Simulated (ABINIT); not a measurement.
**SiC (F-43m): G0W0 in ABINIT against the wavefunction cutoff in GW**

Wanted: the cheapest wavefunction cutoff in GW that holds the gap of SiC (F-43m).

Method: PBE and many-body steps on it, plane waves, in ABINIT 10.8.3.

## Step 1: The starting structure

The structure is cubic, space group F-43m (No. 216). Conventional cell: a = 4.358 Å, b = 4.358 Å, c = 4.358 Å, α = 90.00°, β = 90.00°, γ = 90.00°. Si has 4 C at 1.89 Å nearest. Nearest to C lie 4 Si at 1.89 Å. Farther neighbours are not listed.

Structure file:

```cif
data_structure
_symmetry_space_group_name_H-M 'P 1'
_symmetry_Int_Tables_number 1
_cell_length_a 3.0816
_cell_length_b 3.0816
_cell_length_c 3.0816
_cell_angle_alpha 60.000
_cell_angle_beta 60.000
_cell_angle_gamma 60.000
_cell_volume 20.69
loop_
_atom_site_label
_atom_site_type_symbol
_atom_site_fract_x
_atom_site_fract_y
_atom_site_fract_z
_atom_site_occupancy
Si1 Si 0.00000 0.00000 0.00000 1
C2 C 0.25000 0.25000 0.25000 1
```

The cell and positions come from the Crystallography Open Database and are kept as given unless a step says otherwise.

## Step 2: Screening, 6×6×6 mesh, 99 bands, screening to 261.2 eV

This step: ABINIT 10.8.3; RPA screening on PBE, plane waves, norm-conserving pseudopotentials.

The RPA dielectric matrix is built and inverted for each q.

The input, run.abi:

```
acell 3*1.0 Angstrom
rprim 
  -0.000000000000 2.179000000000 2.179000000000
  2.179000000000 0.000000000000 2.179000000000
  2.179000000000 2.179000000000 -0.000000000000
ntypat 2
znucl 14 6
natom 2
typat 1 2
xred 
  0.000000000000 0.000000000000 0.000000000000
  0.250000000000 0.250000000000 0.250000000000
pp_dirpath "pseudos"
pseudos "Si.upf, C.upf"
ecut 37
ngkpt 6 6 6
nshiftk 1
shiftk 0 0 0
kptopt 1
chksymbreak 0
istwfk *1
occopt 1
irdwfk 1
optdriver 3
nband 99
ecuteps 9.6
inclvkb 2
awtr 1
symchi 1
ecutwfn 11.1
indata_prefix "in"
outdata_prefix "out"
tmpdata_prefix "tmp"
```

The run is started by

```bash
> OMP_NUM_THREADS=1 mpirun -n 4 abinit run.abi > log
```

Output:

```text
.Version 10.8.3 of ABINIT. v10.8.2 released Aug 2026.

 Symmetries : space group F-4 3 m (#216); Bravais cF (face-center cubic)
[... echo of the input left out ...]
== DATASET  1 ==================================================================
-   mpi_nproc: 4, omp_nthreads: 1 (-1 if OMP is not activated)

--- !DatasetInfo
iteration_state: {dtset: 1, }
dimensions: {natom: 2, nkpt: 16, mband: 99, nsppol: 1, nspinor: 1, nspden: 1, mpw: 262, }
cutoff_energies: {ecut:  11.1, pawecutdg:  -1.0, }
electrons: {nelect:   8.00000000E+00, charge:   0.00000000E+00, occopt:   1.00000000E+00, tsmear:   1.00000000E-02, }

 SCREENING: Calculation of the susceptibility and dielectric matrices

 Based on a program developped by R.W. Godby, V. Olevano, G. Onida, and L. Reining.
 Incorporated in ABINIT by V. Olevano, G.-M. Rignanese, and M. Torrent.
.Using double precision arithmetic ; gwpc =  8

[... cell and pseudopotentials left out ...]
--------------------------------------------------------------------------------

 ==== K-mesh for the wavefunctions ====
 Number of points in the irreducible wedge :    16
[... list of points left out ...]
 Together with 24 symmetry operations and time-reversal symmetry
 yields   216 points in the full Brillouin Zone.

 ==== Q-mesh for the screening function ====
 Number of points in the irreducible wedge :    16
[... list of points left out ...]
 Together with 24 symmetry operations and time-reversal symmetry
 yields   216 points in the full Brillouin Zone.

 setmesh: FFT mesh size selected  =    18x   18x   18
          total number of points  =         5832

 vcoul_init : cutoff-mode = AUXILIARY_FUNCTION
 q-points for optical limit:   1
     1)      0.000010    0.000020    0.000030

- screening: taking advantage of time-reversal symmetry
- Maximum band index for partially occupied states nbvw = 4
- Remaining bands to be divided among processors   nbcw = 95
- Number of bands treated by each node ~23

 Number of electrons calculated from density =    7.9868; Expected =    8.0000
 average of density, n =  0.057197
 r_s =    1.6101
 omega_plasma =   23.0697 [eV]

 calculating chi0 at frequencies [eV] :
  1    0.000000E+00    0.000000E+00
  2    0.000000E+00    2.306973E+01

--------------------------------------------------------------------------------
  q-point number  1        q = ( 0.000000, 0.000000, 0.000000) [r.l.u.]
--------------------------------------------------------------------------------
[... chi0 elements left out ...]
 For q-point:  0.000010 0.000020 0.000030
  dielectric constant =   7.1613
  dielectric constant without local fields =   7.8269

  Average fulfillment of the sum rule on Im[epsilon] for q-point    1 :     90.82  [%]
[... wings left out ...]
  q-point number  2        q = ( 0.166667, 0.000000, 0.000000) [r.l.u.]
--------------------------------------------------------------------------------
[... chi0 elements left out ...]
  Average fulfillment of the sum rule on Im[epsilon] for q-point    2 :     96.73  [%]

 [... 14 further q-points ...]
```

The job ended after 31 s (4 MPI ranks of Intel Xeon 6975P-C (Granite Rapids), shared host; peak memory 0.47 GiB).

Numbers from this step:

```yaml
eps_infinity_with_local_fields_on_this_mesh_along_the_program_s_q_direction: 7.161
the_same_without_local_fields: 7.827
plasma_frequency: 23.07 eV
plane_waves_in_the_screening_matrix: 181
```

Local fields lower ε∞ by 9 %.

## Step 3: 11.1 Ha

This step: G0W0 on PBE, plane waves, norm-conserving pseudopotentials.

Changes to run.abi since step 2:

```diff
@@ -23,8 +23,17 @@
 irdwfk 1
-optdriver 3
+optdriver 4
 nband 99
+gwcalctyp 0
+ecutsigx 11.1
+symsigma 1
+nkptgw 2
+kptgw 
+  0.0000000000 0.0000000000 0.0000000000
+  0.5000000000 0.5000000000 0.0000000000
+bdgw 
+  2 8
+  3 6
 ecuteps 9.6
-inclvkb 2
-awtr 1
-symchi 1
+irdscr 1
+ppmodel 1
 ecutwfn 11.1
```

Output:

```text
.Version 10.8.3 of ABINIT. v10.8.2 released Aug 2026.

 Symmetries : space group F-4 3 m (#216); Bravais cF (face-center cubic)
[... echo of the input left out ...]
== DATASET  1 ==================================================================
-   mpi_nproc: 4, omp_nthreads: 1 (-1 if OMP is not activated)

--- !DatasetInfo
iteration_state: {dtset: 1, }
dimensions: {natom: 2, nkpt: 16, mband: 99, nsppol: 1, nspinor: 1, nspden: 1, mpw: 262, }
cutoff_energies: {ecut:  11.1, pawecutdg:  -1.0, }
electrons: {nelect:   8.00000000E+00, charge:   0.00000000E+00, occopt:   1.00000000E+00, tsmear:   1.00000000E-02, }

 SIGMA: Calculation of the GW corrections

 Based on a program developped by R.W. Godby, V. Olevano, G. Onida, and L. Reining.
 Incorporated in ABINIT by V. Olevano, G.-M. Rignanese, and M. Torrent.
.Using double precision arithmetic ; gwpc =  8

[... cell and pseudopotentials left out ...]
--------------------------------------------------------------------------------

 ==== K-mesh for the wavefunctions ====
 Number of points in the irreducible wedge :    16
[... list of points left out ...]
 Together with 24 symmetry operations and time-reversal symmetry
 yields   216 points in the full Brillouin Zone.

 ==== Q-mesh for screening function ====
 Number of points in the irreducible wedge :    16
[... list of points left out ...]
 Together with 24 symmetry operations and time-reversal symmetry
 yields   216 points in the full Brillouin Zone.

 vcoul_init : cutoff-mode = AUXILIARY_FUNCTION
 q-points for optical limit:   1
     1)      0.000010    0.000020    0.000030
 setmesh: FFT mesh size selected  =    18x   18x   18
          total number of points  =         5832

 Number of electrons calculated from density =    7.9868; Expected =    8.0000
 average of density, n =  0.057197
 r_s =    1.6101
 omega_plasma =   23.0697 [eV]

 === KS Band Gaps ===
  >>>> For spin  1
   Minimum direct gap =   4.5530 [eV], located at k-point      :   0.5000  0.5000  0.0000
   Fundamental gap    =   1.3613 [eV], Top of valence bands at :   0.0000  0.0000  0.0000
                                       Bottom of conduction at :   0.5000  0.5000  0.0000
 SIGMA fundamental parameters:
 PLASMON POLE MODEL  1
 number of plane-waves for SigmaX                  259
 number of plane-waves for SigmaC and W            181
 number of plane-waves for wavefunctions           259
 number of bands                                    99
 number of independent spin polarizations            1
 number of spinorial components                      1
 number of k-points in IBZ                          16
 number of q-points in IBZ                          16
 number of symmetry operations                      24
 number of k-points in BZ                          216
 number of q-points in BZ                          216
 number of frequencies for dSigma/dE                 9
 frequency step for dSigma/dE [eV]                0.25
 number of omega for Sigma on real axis              0
 max omega for Sigma on real axis  [eV]           0.00
 zcut for avoiding poles [eV]                     0.10

 EPSILON^-1 parameters (SCR file):
 dimension of the eps^-1 matrix on file            181
 dimension of the eps^-1 matrix used               181
 number of plane-waves for wavefunctions           259
 number of bands                                    99
 number of q-points in IBZ                          16
 number of frequencies                               2
 number of real frequencies                          1
 number of imag frequencies                          1

 matrix elements of self-energy operator (all in [eV])

 Perturbative Calculation

--- !SelfEnergy_ee
iteration_state: {dtset: 1, }
kpoint     : [   0.000,    0.000,    0.000, ]
spin       : 1
KS_gap     :    6.223
QP_gap     :    7.044
Delta_QP_KS:    0.820
data: !SigmaeeData |
     Band     E0 <VxcDFT>   SigX SigC(E0)      Z dSigC/dE  Sig(E)    E-E0       E
        2   6.835 -14.886 -17.474   1.957   0.794  -0.260 -15.387  -0.501   6.334
        3   6.835 -14.886 -17.474   1.957   0.794  -0.260 -15.387  -0.501   6.334
        4   6.835 -14.886 -17.474   1.957   0.794  -0.260 -15.387  -0.501   6.334
        5  13.058 -13.120  -7.489  -5.228   0.792  -0.262 -12.800   0.320  13.378
        6  14.146 -11.323  -5.825  -5.111   0.808  -0.237 -11.010   0.312  14.458
        7  14.146 -11.323  -5.825  -5.111   0.808  -0.237 -11.010   0.312  14.458
        8  14.146 -11.323  -5.825  -5.111   0.808  -0.237 -11.010   0.312  14.458

--- !SelfEnergy_ee
iteration_state: {dtset: 1, }
kpoint     : [   0.500,    0.500,    0.000, ]
spin       : 1
KS_gap     :    4.553
QP_gap     :    5.533
Delta_QP_KS:    0.980
data: !SigmaeeData |
     Band     E0 <VxcDFT>   SigX SigC(E0)      Z dSigC/dE  Sig(E)    E-E0       E
        3   3.643 -13.543 -17.373   2.756   0.783  -0.277 -14.384  -0.841   2.803
        4   3.643 -13.543 -17.373   2.756   0.783  -0.277 -14.384  -0.841   2.803
        5   8.196 -10.483  -6.362  -3.951   0.820  -0.219 -10.343   0.139   8.336
        6  11.168 -10.759  -5.956  -4.418   0.822  -0.216 -10.442   0.316  11.485

== END DATASET(S) ==============================================================
================================================================================

 -outvars: echo values of variables after computation  --------
           etotal      0.0000000000E+00
            nband          99
             nkpt          16
          spgroup         216
 [... the other variables as echoed above ...]

 Calculation completed.
```

The job ended after 12 s (4 MPI ranks; peak memory 0.55 GiB).

Numbers from this step:

```
G0W0 gap on the points computed              : 2.002 eV
starting gap on the mesh                     : 1.361 eV
k of the valence top                         : 0, 0, 0
k of the conduction bottom                   : 0.5, 0.5, 0
Z at the valence top                         : 0.794
Z at the conduction bottom                   : 0.82
least direct G0W0 gap on the computed points : 5.533 eV
```

## Step 4: Screening, 6×6×6 mesh, 99 bands, screening to 261.2 eV

This step: RPA screening on PBE, plane waves, norm-conserving pseudopotentials.

Changes to run.abi since step 3:

```diff
@@ -23,18 +23,9 @@
 irdwfk 1
-optdriver 4
+optdriver 3
 nband 99
-gwcalctyp 0
-ecutsigx 11.1
-symsigma 1
-nkptgw 2
-kptgw 
-  0.0000000000 0.0000000000 0.0000000000
-  0.5000000000 0.5000000000 0.0000000000
-bdgw 
-  2 8
-  3 6
 ecuteps 9.6
-irdscr 1
-ppmodel 1
-ecutwfn 11.1
+inclvkb 2
+awtr 1
+symchi 1
+ecutwfn 18.5
 indata_prefix "in"
```

Output:

```text
.Version 10.8.3 of ABINIT. v10.8.2 released Aug 2026.

 Symmetries : space group F-4 3 m (#216); Bravais cF (face-center cubic)
[... echo of the input left out ...]
== DATASET  1 ==================================================================
-   mpi_nproc: 4, omp_nthreads: 1 (-1 if OMP is not activated)

--- !DatasetInfo
iteration_state: {dtset: 1, }
dimensions: {natom: 2, nkpt: 16, mband: 99, nsppol: 1, nspinor: 1, nspden: 1, mpw: 544, }
cutoff_energies: {ecut:  18.5, pawecutdg:  -1.0, }
electrons: {nelect:   8.00000000E+00, charge:   0.00000000E+00, occopt:   1.00000000E+00, tsmear:   1.00000000E-02, }

 SCREENING: Calculation of the susceptibility and dielectric matrices

 Based on a program developped by R.W. Godby, V. Olevano, G. Onida, and L. Reining.
 Incorporated in ABINIT by V. Olevano, G.-M. Rignanese, and M. Torrent.
.Using double precision arithmetic ; gwpc =  8

[... cell and pseudopotentials left out ...]
--------------------------------------------------------------------------------

 ==== K-mesh for the wavefunctions ====
 Number of points in the irreducible wedge :    16
[... list of points left out ...]
 Together with 24 symmetry operations and time-reversal symmetry
 yields   216 points in the full Brillouin Zone.

 ==== Q-mesh for the screening function ====
 Number of points in the irreducible wedge :    16
[... list of points left out ...]
 Together with 24 symmetry operations and time-reversal symmetry
 yields   216 points in the full Brillouin Zone.

 setmesh: FFT mesh size selected  =    20x   20x   20
          total number of points  =         8000

 vcoul_init : cutoff-mode = AUXILIARY_FUNCTION
 q-points for optical limit:   1
     1)      0.000010    0.000020    0.000030

- screening: taking advantage of time-reversal symmetry
- Maximum band index for partially occupied states nbvw = 4
- Remaining bands to be divided among processors   nbcw = 95
- Number of bands treated by each node ~23

 Number of electrons calculated from density =    7.9983; Expected =    8.0000
 average of density, n =  0.057280
 r_s =    1.6093
 omega_plasma =   23.0864 [eV]

 calculating chi0 at frequencies [eV] :
  1    0.000000E+00    0.000000E+00
  2    0.000000E+00    2.308641E+01

--------------------------------------------------------------------------------
  q-point number  1        q = ( 0.000000, 0.000000, 0.000000) [r.l.u.]
--------------------------------------------------------------------------------
[... chi0 elements left out ...]
 For q-point:  0.000010 0.000020 0.000030
  dielectric constant =   7.0969
  dielectric constant without local fields =   7.7599

  Average fulfillment of the sum rule on Im[epsilon] for q-point    1 :     91.20  [%]
[... wings left out ...]
  q-point number  2        q = ( 0.166667, 0.000000, 0.000000) [r.l.u.]
--------------------------------------------------------------------------------
[... chi0 elements left out ...]
  Average fulfillment of the sum rule on Im[epsilon] for q-point    2 :     95.91  [%]

 [... 14 further q-points ...]
```

Run time: 27 s. Hardware: 4 MPI ranks; peak memory 0.55 GiB.

This step gave:

| Quantity | Value |
| --- | --- |
| ε∞ with local fields, on this mesh, along the program's q direction | 7.097 |
| the same without local fields | 7.760 |
| plasma frequency | 23.09 eV |
| plane waves in the screening matrix | 181 |

## Step 5: 18.5 Ha

The self-energy is evaluated for the states that the input lists, and the levels follow from it, in one-shot runs by the linearised quasiparticle equation.

This step: G0W0 on PBE, plane waves, norm-conserving pseudopotentials.

Changes to run.abi since step 4:

```diff
@@ -23,8 +23,17 @@
 irdwfk 1
-optdriver 3
+optdriver 4
 nband 99
+gwcalctyp 0
+ecutsigx 18.5
+symsigma 1
+nkptgw 2
+kptgw 
+  0.0000000000 0.0000000000 0.0000000000
+  0.5000000000 0.5000000000 0.0000000000
+bdgw 
+  2 8
+  3 6
 ecuteps 9.6
-inclvkb 2
-awtr 1
-symchi 1
+irdscr 1
+ppmodel 1
 ecutwfn 18.5
```

Output:

```text
.Version 10.8.3 of ABINIT. v10.8.2 released Aug 2026.

 Symmetries : space group F-4 3 m (#216); Bravais cF (face-center cubic)
[... echo of the input left out ...]
== DATASET  1 ==================================================================
-   mpi_nproc: 4, omp_nthreads: 1 (-1 if OMP is not activated)

--- !DatasetInfo
iteration_state: {dtset: 1, }
dimensions: {natom: 2, nkpt: 16, mband: 99, nsppol: 1, nspinor: 1, nspden: 1, mpw: 544, }
cutoff_energies: {ecut:  18.5, pawecutdg:  -1.0, }
electrons: {nelect:   8.00000000E+00, charge:   0.00000000E+00, occopt:   1.00000000E+00, tsmear:   1.00000000E-02, }

 SIGMA: Calculation of the GW corrections

 Based on a program developped by R.W. Godby, V. Olevano, G. Onida, and L. Reining.
 Incorporated in ABINIT by V. Olevano, G.-M. Rignanese, and M. Torrent.
.Using double precision arithmetic ; gwpc =  8

[... cell and pseudopotentials left out ...]
--------------------------------------------------------------------------------

 ==== K-mesh for the wavefunctions ====
 Number of points in the irreducible wedge :    16
[... list of points left out ...]
 Together with 24 symmetry operations and time-reversal symmetry
 yields   216 points in the full Brillouin Zone.

 ==== Q-mesh for screening function ====
 Number of points in the irreducible wedge :    16
[... list of points left out ...]
 Together with 24 symmetry operations and time-reversal symmetry
 yields   216 points in the full Brillouin Zone.

 vcoul_init : cutoff-mode = AUXILIARY_FUNCTION
 q-points for optical limit:   1
     1)      0.000010    0.000020    0.000030
 setmesh: FFT mesh size selected  =    24x   24x   24
          total number of points  =        13824

 Number of electrons calculated from density =    7.9983; Expected =    8.0000
[...]
number of omega for Sigma on real axis              0
 max omega for Sigma on real axis  [eV]           0.00
 zcut for avoiding poles [eV]                     0.10

 EPSILON^-1 parameters (SCR file):
 dimension of the eps^-1 matrix on file            181
 dimension of the eps^-1 matrix used               181
 number of plane-waves for wavefunctions           531
 number of bands                                    99
 number of q-points in IBZ                          16
 number of frequencies                               2
 number of real frequencies                          1
 number of imag frequencies                          1

 matrix elements of self-energy operator (all in [eV])

 Perturbative Calculation

--- !SelfEnergy_ee
iteration_state: {dtset: 1, }
kpoint     : [   0.000,    0.000,    0.000, ]
spin       : 1
KS_gap     :    6.223
QP_gap     :    7.108
Delta_QP_KS:    0.885
data: !SigmaeeData |
     Band     E0 <VxcDFT>   SigX SigC(E0)      Z dSigC/dE  Sig(E)    E-E0       E
        2   6.835 -14.934 -17.567   1.925   0.793  -0.262 -15.495  -0.561   6.274
        3   6.835 -14.934 -17.567   1.925   0.793  -0.262 -15.495  -0.561   6.274
        4   6.835 -14.934 -17.567   1.925   0.793  -0.262 -15.495  -0.561   6.274
[...]
--- !SelfEnergy_ee
iteration_state: {dtset: 1, }
kpoint     : [   0.500,    0.500,    0.000, ]
spin       : 1
KS_gap     :    4.553
QP_gap     :    5.574
Delta_QP_KS:    1.021
data: !SigmaeeData |
     Band     E0 <VxcDFT>   SigX SigC(E0)      Z dSigC/dE  Sig(E)    E-E0       E
[...]
5   8.196 -10.502  -6.371  -3.955   0.820  -0.220 -10.358   0.145   8.341
        6  11.168 -10.770  -5.960  -4.422   0.822  -0.216 -10.452   0.318  11.487

== END DATASET(S) ==============================================================
================================================================================

 -outvars: echo values of variables after computation  --------
           etotal      0.0000000000E+00
            nband          99
             nkpt          16
          spgroup         216
 [... the other variables as echoed above ...]

 Calculation completed.
```

Wall time 12 s (4 MPI ranks); peak memory 0.62 GiB.

This step gave:

* G0W0 gap on the points computed: 2.067 eV
* starting gap on the mesh: 1.361 eV
* k of the valence top: 0, 0, 0
* k of the conduction bottom: 0.5, 0.5, 0
* Z at the valence top: 0.793
* Z at the conduction bottom: 0.82
* least direct G0W0 gap on the computed points: 5.573 eV

The gap on the mesh goes from 1.36 eV to 2.07 eV, a correction of +0.71 eV.

(Part 1 of 2 ends here.)

[Paths, hosts, dates, memory and timing lines, banners, echoed tables and standing remarks are left out of the program output.]

[Logs are printed without paths, hosts, clocks, repeated set-up lines and the standing remarks that a program may print on its own settings, such as how far it seeks lower states.]

[Runs of the session that timed out or met a known fault of the program may be left out.]

[Hosts, paths, dates, database ids (printed as entryN), source tags and the programs' standing remarks are cut or masked in the printed files.]

[G0W0 gaps are taken among the corrected bands and points alone; a level outside them can change the order at an edge.]

[Where the unnamed code stands beside ABINIT at settings called matched, ABINIT's density can come from a denser mesh and the files from another edition; pairs whose starting gaps differed by over 0.03 eV were left out, so agreement reads better than it is.]
